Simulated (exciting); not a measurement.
# Tl L₃-edge absorption of TlBr, all-electron BSE, part 2 of 3

Wanted: the near-edge spectrum and the bound core excitons at the Tl L₃ edge of TlBr.

exciting sodium; X-ray absorption, core-level Bethe-Salpeter equation, exchange and statically screened direct term, Tamm-Dancoff, all-electron LAPW+lo LDA.

So far. Step 3 (A richer basis for the empty states): Against the first ground state the total energy moves by -4 meV an atom and the gap by 0.00 eV.

### 4. Screening, kernels and BSE for Tl atom 1

The absorber has 6 Br at 3.34 Å (octahedral, site symmetry m-3m).

Input file input.xml:

```
<input>
  <title>TlBr</title>
  <structure speciespath="." autormt="false" epslat="1.0e-5">
    <crystal>
      <basevect>0.0000000000 6.3155436289 6.3155436289</basevect>
      <basevect>6.3155436289 0.0000000000 6.3155436289</basevect>
      <basevect>6.3155436289 6.3155436289 0.0000000000</basevect>
    </crystal>
    <species speciesfile="Tl.xml" rmt="2.300">
      <atom coord="0.0000000000 0.0000000000 0.0000000000"/>
    </species>
    <species speciesfile="Br.xml" rmt="2.300">
      <atom coord="0.5000000000 0.5000000000 0.5000000000"/>
    </species>
  </structure>
  <groundstate do="skip" xctype="LDA_PW" ngridk="4 4 4" rgkmax="7" gmaxvr="14" nempty="8" swidth="0.001" maxscl="100" epsengy="1e-5"/>
  <xs xstype="BSE" ngridk="4 4 4" ngridq="4 4 4" vkloff="0.097 0.273 0.493" rgkmax="7" nempty="31" gqmax="3" lmaxapwwf="5" lmaxemat="3" broad="0.10400" tevout="true">
    <energywindow intv="459.824 461.440" points="439"/>
    <screening screentype="full" nempty="53"/>
    <BSE xas="true" xasspecies="1" xasatom="1" xasedge="L3" bsetype="singlet" nstlxas="1 27"/>
    <qpointset>
      <qpoint>0 0 0</qpoint>
    </qpointset>
    <plan>
      <doonly task="xsgeneigvec"/>
      <doonly task="writepmatxs"/>
      <doonly task="scrgeneigvec"/>
      <doonly task="scrwritepmat"/>
      <doonly task="screen"/>
      <doonly task="scrcoulint"/>
    </plan>
  </xs>
</input>
```

Input file input.xml for the exchange start (cutoff and plan only):

```
  gqmax="2"
  <plan>
    <doonly task="exccoulint"/>
  </plan>
```

Input file input.xml for the last start (plan only):

```
  <plan>
    <doonly task="bse"/>
  </plan>
```

Command:

```sh
$ OMP_NUM_THREADS=1 mpirun -n 4 exciting
$ OMP_NUM_THREADS=1 mpirun -n 4 exciting
$ OMP_NUM_THREADS=4 exciting
```

Numbers of over 12 decimals in the logs are rounded to 6 here.

Output:

```text
| EXCITING SODIUM started for task xsgeneigvec ( 301)                          =
One-shot GS runs for BSE calculations
One-shot GS runs for k+qmt/2 grids
Info(xsgeneigvec): Generating eigenvectors for Q-point      1
Info(xsgeneigvec): Generation of eigenvectors finished
| EXCITING SODIUM started for task writepmatxs ( 320)                          =
Info(writepmatxs): Momentum matrix elements finished
| EXCITING SODIUM started for task scrgeneigvec ( 401)                         =
One-shot GS runs for BSE calculations
One-shot GS runs for k+qmt/2 grids
Info(xsgeneigvec): Generating eigenvectors for Q-point      1
Using screening GS parameters.
Info(xsgeneigvec): Generation of eigenvectors finished
| EXCITING SODIUM started for task scrwritepmat ( 420)                         =
Info(writepmatxs): Momentum matrix elements finished
Info(scrwritepmat): Momentum matrix elements for screening finished
| EXCITING SODIUM started for task screen ( 430)                               =
Info(screenlauncher): Calculating screening for unshifted q-grid.
Info(screenlauncher): Number of q points:       8
Info(screenlauncher): lowest (partially)  unoccupied state:     19
Info(screenlauncher): highest (partially) occupied state  :     18
Info(screenlauncher): number of occupied states considered:   18
Info(screenlauncher): number of unoccupied states considered:   54
Info(screenlauncher): Starting loop over q-points
Info(screenlauncher): Screening for unshifted q-grid finished
Info(screenlauncher): Screening finished
| EXCITING SODIUM started for task scrcoulint ( 440)                           =
Info(scrcoulintlauncher): Setting up screened Coulomb interaction matrix W.
Info(scrcoulintlauncher): Using momentum transfer vectors from list :   1 to  1
Info(scrcoulintlauncher): Calculating screened Coulomb interaction matrix W
Info(scrcoulintlauncher): Momentum transfer list index: iqmt=  1
Info(scrcoulintlauncher): Momentum transfer: vqmtl=   0.000   0.000   0.000
Info(scrcoulintlauncher): Calculating RR block of W
Info(scrcoulint): Inspecting occupations...
Info(setranges_modxs): Number of non-reduced k-points:       64
Info(setranges_modxs): Number of states considered:       50
Info(setranges_modxs): Number of (partially) occupied states:       62
Info(setranges_modxs): Highest (partially) occupied states:       18
Info(setranges_modxs): Number of (partially) unoccupied states:       32
Info(setranges_modxs): Lowest (partially) unoccupied states:       19
Info(scrcoulint): Selecting transitions...
Info(select_transitions): Inspecting transitions in the  band interval:
  lowest occupied state:   7
  highest occupied state:  10
  lowest unoccupied state:  19
  highest unoccupied state:  45
  Opening gap with a scissor of:      0.000/H      0.000/eV
Info(select_transitions): Number of participating transitions:    6912
Info(scrcoulint): Size of file SCCLI will be about     0.361519 GB
Info(scrcoulint): Using q-grid
Info(scrcoulint): Number of reduced q-points:      8
Info(scrcoulint): Number of non-reduced q-points:     64
Info(scrcoulint): Calculating W(G1,G2,qr) fourier coefficients
Info(scrcoulint): Calculating W matrix elements
Info(scrcoulintlauncher): Screened coulomb interaction finished for iqmt=   1
| EXCITING SODIUM started for task exccoulint ( 441)                           =
Info(exccoulintlauncher): Setting up exchange interaction matrix V.
Info(exccoulintlauncher): Using momentum transfer vectors from list :   1 to  1
Info(exccoulintlauncher):Calculating exchange interaction matrix V
Info(exccoulintlauncher): Momentum transfer list index: iqmt=  1
Info(exccoulintlauncher): Momentum transfer: vqmtl=   0.000   0.000   0.000
Info(exccoulintlauncher): Calculating RR block of V
Info(exccoulint): Inspecting occupations...
Info(setranges_modxs): Number of non-reduced k-points:       64
Info(setranges_modxs): Number of states considered:       50
Info(setranges_modxs): Number of (partially) occupied states:       62
Info(setranges_modxs): Highest (partially) occupied states:       18
Info(setranges_modxs): Number of (partially) unoccupied states:       32
Info(setranges_modxs): Lowest (partially) unoccupied states:       19
Info(exccoulint): Selecting transitions...
Info(select_transitions): Inspecting transitions in the  band interval:
  lowest occupied state:   7
  highest occupied state:  10
  lowest unoccupied state:  19
  highest unoccupied state:  45
  Opening gap with a scissor of:      0.000/H      0.000/eV
Info(select_transitions): Number of participating transitions:    6912
Info(exccoulint): Size of file EXCLI will be about     0.361519 GB
Info(exccoulint): Generating plane wave matrix elements for momentum transfer iqmt=   1
  Timing (in seconds)	   :     599.656
Info(exccoulint): Generating V matrix elements
Info(exccoulint): Zeroing Coulomb potential at G+qmt index:  1
Info(exccoulintlauncher): Exchange interaction finished for iqmt=   1
| EXCITING SODIUM started for task bse ( 445)                                  =
Info(bselauncher): Init time:    1.019958
Info(bselauncher): Setting up and diagonalizing BSE Hamiltonian.
Info(bselauncher): Using momentum transfer vectors from list :   1 to  1
Info(bselauncher): Distributing qmt-points over   1 processes.
Info(bselauncher): BSE type: singlet
Info(bselauncher): Momentum transfer list index: iqmt=  1
Info(bselauncher): Momentum transfer: vqmtl=   0.000   0.000   0.000
Info(bse): Inspecting occupations...
Info(setranges_modxs): Number of non-reduced k-points:       64
Info(setranges_modxs): Number of states considered:       50
Info(setranges_modxs): Number of (partially) occupied states:       62
Info(setranges_modxs): Highest (partially) occupied states:       18
Info(setranges_modxs): Number of (partially) unoccupied states:       32
Info(setranges_modxs): Lowest (partially) unoccupied states:       19
Info(select_transitions): Inspecting transitions in the  band interval:
  lowest occupied state:   7
  highest occupied state:  10
  lowest unoccupied state:  19
  highest unoccupied state:  45
  Opening gap with a scissor of:      0.000/H      0.000/eV
Info(select_transitions): Number of participating transitions:    6912
Info(bse): Selecting transitions...
Info(bse):bsegap (eV): 12524.757173
Info(bse): Assembling BSE matrix
  RR/RA blocks of global BSE-Hamiltonian:
  Size of the Hamiltonian:    6912
  Number of k-points:      64
  Distributing matrix to   1 processes
  Local matrix shape   6912 x  6912
Info(bse): max local RAM needed for BSE matrices ~     0.711914 GB
Info(setup_bse_block): Setting up RR part of hamiltonian
Info(setup_bse_block): Singlet spin state
Info(bse): Diagonalizing RR Hamiltonian (TDA)
Info(bse): Invoking Lapack routine ZHEEVR
      6912 eigen solutions found in the interval:
         i1=       1 i2=    6912
Info(bse): Writing excition energies and oscillator strengths to text file.
Info(makespectrum_dist): Making spectrum using formula for coupling with time reversed AR basis.
Info(makespectrum_dist): Using formalism for vanishing momentum transfer.
Info(writederived): Writing quantities derived from the macroscopic dielectric function.
Info(bselauncher): Spectrum finished for iqmt=  1
Info(bselauncher): All done for BSE type singlet
```

The job ended after 22 min (4 MPI ranks of Arm Neoverse V2, shared host).

Wall time by task: xsgeneigvec 8.5 s, writepmatxs 9.7 s, scrgeneigvec 3.4 s, scrwritepmat 2.5 s, screen 69 s, scrcoulint 6.9 min, exccoulint 10 min, bse 3 min.

The Tl L₃ spectrum of Tl atom 1 (energy from the Kohn–Sham onset, core level to the lowest empty state found on the meshes used, 12524.43 eV; the ground-state mesh sets it, and the shifted mesh has its lowest transition 0.32 eV above it; Im ε scaled to the maximum of the singlet run; cut below the end of the band set):

```
E (eV)  Im ε
 -11.5  0.04
 -11.0  0.04
 -10.5  0.05
 -10.0  0.05
  -9.5  0.05
  -9.0  0.05
  -8.5  0.06
  -8.0  0.06
  -7.5  0.07
  -7.0  0.07
  -6.5  0.07
  -6.0  0.08
  -5.5  0.09
  -5.0  0.09
  -4.5  0.10
  -4.0  0.11
  -3.5  0.12
  -3.0  0.13
  -2.5  0.15
  -2.0  0.16
  -1.5  0.18
  -1.0  0.20
  -0.5  0.23
   0.0  0.26
   0.5  0.30
   1.0  0.34
   1.5  0.38
   2.0  0.43
   2.5  0.48
   3.0  0.54
   3.5  0.59
   4.0  0.65
   4.5  0.71
   5.0  0.77
   5.5  0.83
   6.0  0.88
   6.5  0.92
   7.0  0.96
   7.5  0.99
   8.0  1.00
   8.5  1.00
   9.0  0.98
   9.5  0.97
  10.0  0.95
  10.5  0.94
  11.0  0.93
  11.5  0.92
  12.0  0.92
  12.5  0.91
  13.0  0.91
  13.5  0.90
  14.0  0.90
  14.5  0.90
  15.0  0.90
  15.5  0.88
  16.0  0.86
  16.5  0.84
  17.0  0.80
  17.5  0.77
  18.0  0.74
  18.5  0.70
  19.0  0.67
  19.5  0.64
  20.0  0.61
  20.5  0.58
  21.0  0.55
```

Maxima (height): 8.1 eV (1.00).

The Hamiltonian has 6912 rows. The lowest groups of eigenvalues and the brightest ones, on the scale above (the program counts from the shifted mesh's onset, 0.32 eV higher). Core spinors bring spin-forbidden partners, so dark means forbidden by spin or by symmetry, and the shifted mesh splits states that symmetry would keep together:

```csv
energy (eV),states within 10 meV,relative strength
-0.848,4,dark
-0.836,4,1.7e-4
-0.822,4,dark
-0.061,4,3.8e-4
-0.010,4,0.022
0.038,4,0.0091
1.933,12,0.11
4.053,4,0.76
4.094,4,0.55
4.462,4,0.54
5.033,4,0.61
7.574,8,1.00
7.603,8,0.66
11.696,8,0.52
```

### 5. Independent particles

Changes to input.xml since step 4:

```diff
@@ -19,3 +19,3 @@
     <screening screentype="full" nempty="53"/>
-    <BSE xas="true" xasspecies="1" xasatom="1" xasedge="L3" bsetype="singlet" nstlxas="1 27"/>
+    <BSE xas="true" xasspecies="1" xasatom="1" xasedge="L3" bsetype="IP" nstlxas="1 27"/>
     <qpointset>
@@ -24,8 +24,3 @@
     <plan>
-      <doonly task="xsgeneigvec"/>
-      <doonly task="writepmatxs"/>
-      <doonly task="scrgeneigvec"/>
-      <doonly task="scrwritepmat"/>
-      <doonly task="screen"/>
-      <doonly task="scrcoulint"/>
+      <doonly task="bse"/>
     </plan>
```

Command:

```sh
$ OMP_NUM_THREADS=4 exciting
```

Output:

```text
| EXCITING SODIUM started for task bse ( 445)                                  =
Info(bselauncher): Init time:    1.121624
Info(bselauncher): Setting up and diagonalizing BSE Hamiltonian.
Info(bselauncher): Using momentum transfer vectors from list :   1 to  1
Info(bselauncher): Distributing qmt-points over   1 processes.
Info(bselauncher): BSE type: IP
Info(bselauncher): Momentum transfer list index: iqmt=  1
Info(bselauncher): Momentum transfer: vqmtl=   0.000   0.000   0.000
Info(bse): Inspecting occupations...
Info(setranges_modxs): Number of non-reduced k-points:       64
[...]
highest unoccupied state:  45
  Opening gap with a scissor of:      0.000/H      0.000/eV
Info(select_transitions): Number of participating transitions:    6912
Info(bse): Selecting transitions...
Info(bse):bsegap (eV): 12524.757173
Info(bse): IP requested, nothing much to do
Info(bse): Writing excition energies and oscillator strengths to text file.
Info(makespectrum_dist): Making spectrum using formula for coupling with time reversed AR basis.
Info(makespectrum_dist): Using formalism for vanishing momentum transfer.
Info(writederived): Writing quantities derived from the macroscopic dielectric function.
Info(bselauncher): Spectrum finished for iqmt=  1
Info(bselauncher): All done for BSE type IP
```

Elapsed: 3 s, on 4 threads.

Maxima (height): 17.0 eV (1.02). Against the singlet run the r.m.s. difference is 30 %. Moving the earlier curve by +3.7 eV leaves 9 %. The highest maximum lies at 17.0 eV (1.02), against 8.1 eV (1.00).

### 6. Exchange alone

Changes to input.xml since step 5:

```diff
@@ -19,3 +19,3 @@
     <screening screentype="full" nempty="53"/>
-    <BSE xas="true" xasspecies="1" xasatom="1" xasedge="L3" bsetype="IP" nstlxas="1 27"/>
+    <BSE xas="true" xasspecies="1" xasatom="1" xasedge="L3" bsetype="RPA" nstlxas="1 27"/>
     <qpointset>
```

Command:

```sh
$ OMP_NUM_THREADS=4 exciting
```

Output:

```text
| EXCITING SODIUM started for task bse ( 445)                                  =
Info(bselauncher): Init time:    1.013273
Info(bselauncher): Setting up and diagonalizing BSE Hamiltonian.
Info(bselauncher): Using momentum transfer vectors from list :   1 to  1
Info(bselauncher): Distributing qmt-points over   1 processes.
Info(bselauncher): BSE type: RPA
Info(bselauncher): Momentum transfer list index: iqmt=  1
Info(bselauncher): Momentum transfer: vqmtl=   0.000   0.000   0.000
Info(bse): Inspecting occupations...
Info(setranges_modxs): Number of non-reduced k-points:       64
[...]
Info(setup_bse_block): Setting up RR part of hamiltonian
Info(setup_bse_block): Using RPA approximation
Info(bse): Diagonalizing RR Hamiltonian (TDA)
Info(bse): Invoking Lapack routine ZHEEVR
      6912 eigen solutions found in the interval:
         i1=       1 i2=    6912
Info(bse): Writing excition energies and oscillator strengths to text file.
Info(makespectrum_dist): Making spectrum using formula for coupling with time reversed AR basis.
Info(makespectrum_dist): Using formalism for vanishing momentum transfer.
Info(writederived): Writing quantities derived from the macroscopic dielectric function.
Info(bselauncher): Spectrum finished for iqmt=  1
Info(bselauncher): All done for BSE type RPA
```

Wall time 3.3 min (4 threads).

Maxima (height): 17.0 eV (1.02). The spectrum is that of the independent-particle run within 1 %.

### 7. Local-field cutoff

Changed against the first singlet run: cutoff of the screened term (bohr⁻¹) from 3 to 1.5 and cutoff of the exchange term (bohr⁻¹) from 2 to 1.5.

Changes to input.xml since step 6:

```diff
@@ -16,6 +16,6 @@
   <groundstate do="skip" xctype="LDA_PW" ngridk="4 4 4" rgkmax="7" gmaxvr="14" nempty="8" swidth="0.001" maxscl="100" epsengy="1e-5"/>
-  <xs xstype="BSE" ngridk="4 4 4" ngridq="4 4 4" vkloff="0.097 0.273 0.493" rgkmax="7" nempty="31" gqmax="3" lmaxapwwf="5" lmaxemat="3" broad="0.10400" tevout="true">
+  <xs xstype="BSE" ngridk="4 4 4" ngridq="4 4 4" vkloff="0.097 0.273 0.493" rgkmax="7" nempty="31" gqmax="1.5" lmaxapwwf="5" lmaxemat="3" broad="0.10400" tevout="true">
     <energywindow intv="459.824 461.440" points="439"/>
     <screening screentype="full" nempty="53"/>
-    <BSE xas="true" xasspecies="1" xasatom="1" xasedge="L3" bsetype="RPA" nstlxas="1 27"/>
+    <BSE xas="true" xasspecies="1" xasatom="1" xasedge="L3" bsetype="singlet" nstlxas="1 27"/>
     <qpointset>
@@ -24,3 +24,6 @@
     <plan>
-      <doonly task="bse"/>
+      <doonly task="xsgeneigvec"/>
+      <doonly task="screen"/>
+      <doonly task="scrcoulint"/>
+      <doonly task="exccoulint"/>
     </plan>
```

Input file input.xml for the last start (plan only):

```
  <plan>
    <doonly task="bse"/>
  </plan>
```

Command:

```sh
$ OMP_NUM_THREADS=1 mpirun -n 4 exciting
$ OMP_NUM_THREADS=4 exciting
```

Output:

```text
| EXCITING SODIUM started for task xsgeneigvec ( 301)                          =
One-shot GS runs for BSE calculations
One-shot GS runs for k+qmt/2 grids
Info(xsgeneigvec): Generating eigenvectors for Q-point      1
Info(xsgeneigvec): Generation of eigenvectors finished
| EXCITING SODIUM started for task screen ( 430)                               =
Info(screenlauncher): Calculating screening for unshifted q-grid.
Info(screenlauncher): Number of q points:       8
Info(screenlauncher): lowest (partially)  unoccupied state:     19
[...]
Info(setup_bse_block): Setting up RR part of hamiltonian
Info(setup_bse_block): Singlet spin state
Info(bse): Diagonalizing RR Hamiltonian (TDA)
Info(bse): Invoking Lapack routine ZHEEVR
      6912 eigen solutions found in the interval:
         i1=       1 i2=    6912
Info(bse): Writing excition energies and oscillator strengths to text file.
Info(makespectrum_dist): Making spectrum using formula for coupling with time reversed AR basis.
Info(makespectrum_dist): Using formalism for vanishing momentum transfer.
Info(writederived): Writing quantities derived from the macroscopic dielectric function.
Info(bselauncher): Spectrum finished for iqmt=  1
Info(bselauncher): All done for BSE type singlet
```

Elapsed: 12 min, on 4 MPI ranks.

Wall time by task: xsgeneigvec 6.8 s, screen 30 s, scrcoulint 2.6 min, exccoulint 4.5 min, bse 4 min.

These settings are cheaper. Against the singlet run the r.m.s. difference is 4 %. The highest maximum lies at 8.5 eV (0.99), against 8.1 eV (1.00). The first bright state moves from 1.93 to 0.33 eV. The kernels miss the short-range part of the Coulomb interaction, its components above their cutoff.

| E (eV) | first run | this run |
| --- | --- | --- |
| -11.0 | 0.04 | 0.04 |
| -10.0 | 0.05 | 0.05 |
| -9.0 | 0.05 | 0.05 |
| -8.0 | 0.06 | 0.06 |
| -7.0 | 0.07 | 0.07 |
| -6.0 | 0.08 | 0.08 |
| -5.0 | 0.09 | 0.09 |
| -4.0 | 0.11 | 0.10 |
| -3.0 | 0.13 | 0.12 |
| -2.0 | 0.16 | 0.15 |
| -1.0 | 0.20 | 0.19 |
| 0.0 | 0.26 | 0.24 |
| 1.0 | 0.34 | 0.31 |
| 2.0 | 0.43 | 0.39 |
| 3.0 | 0.54 | 0.49 |
| 4.0 | 0.65 | 0.60 |
| 5.0 | 0.77 | 0.72 |
| 6.0 | 0.88 | 0.83 |
| 7.0 | 0.96 | 0.92 |
| 8.0 | 1.00 | 0.98 |
| 9.0 | 0.98 | 0.99 |
| 10.0 | 0.95 | 0.97 |
| 11.0 | 0.93 | 0.95 |
| 12.0 | 0.92 | 0.94 |
| 13.0 | 0.91 | 0.93 |
| 14.0 | 0.90 | 0.93 |
| 15.0 | 0.90 | 0.93 |
| 16.0 | 0.86 | 0.90 |
| 17.0 | 0.80 | 0.84 |
| 18.0 | 0.74 | 0.77 |
| 19.0 | 0.67 | 0.70 |
| 20.0 | 0.61 | 0.64 |
| 21.0 | 0.55 | 0.57 |

(Continued in part 3 of 3.)

[Banner, clock and machine lines of the logs are left out without a mark of their own.]

[Logs are printed without paths, hosts, clocks, repeated set-up lines and the standing remarks that a program may print on its own settings, such as how far it seeks lower states.]

[Hosts, paths, dates, database ids (printed as entryN), source tags and the programs' standing remarks are cut or masked in the printed files.]
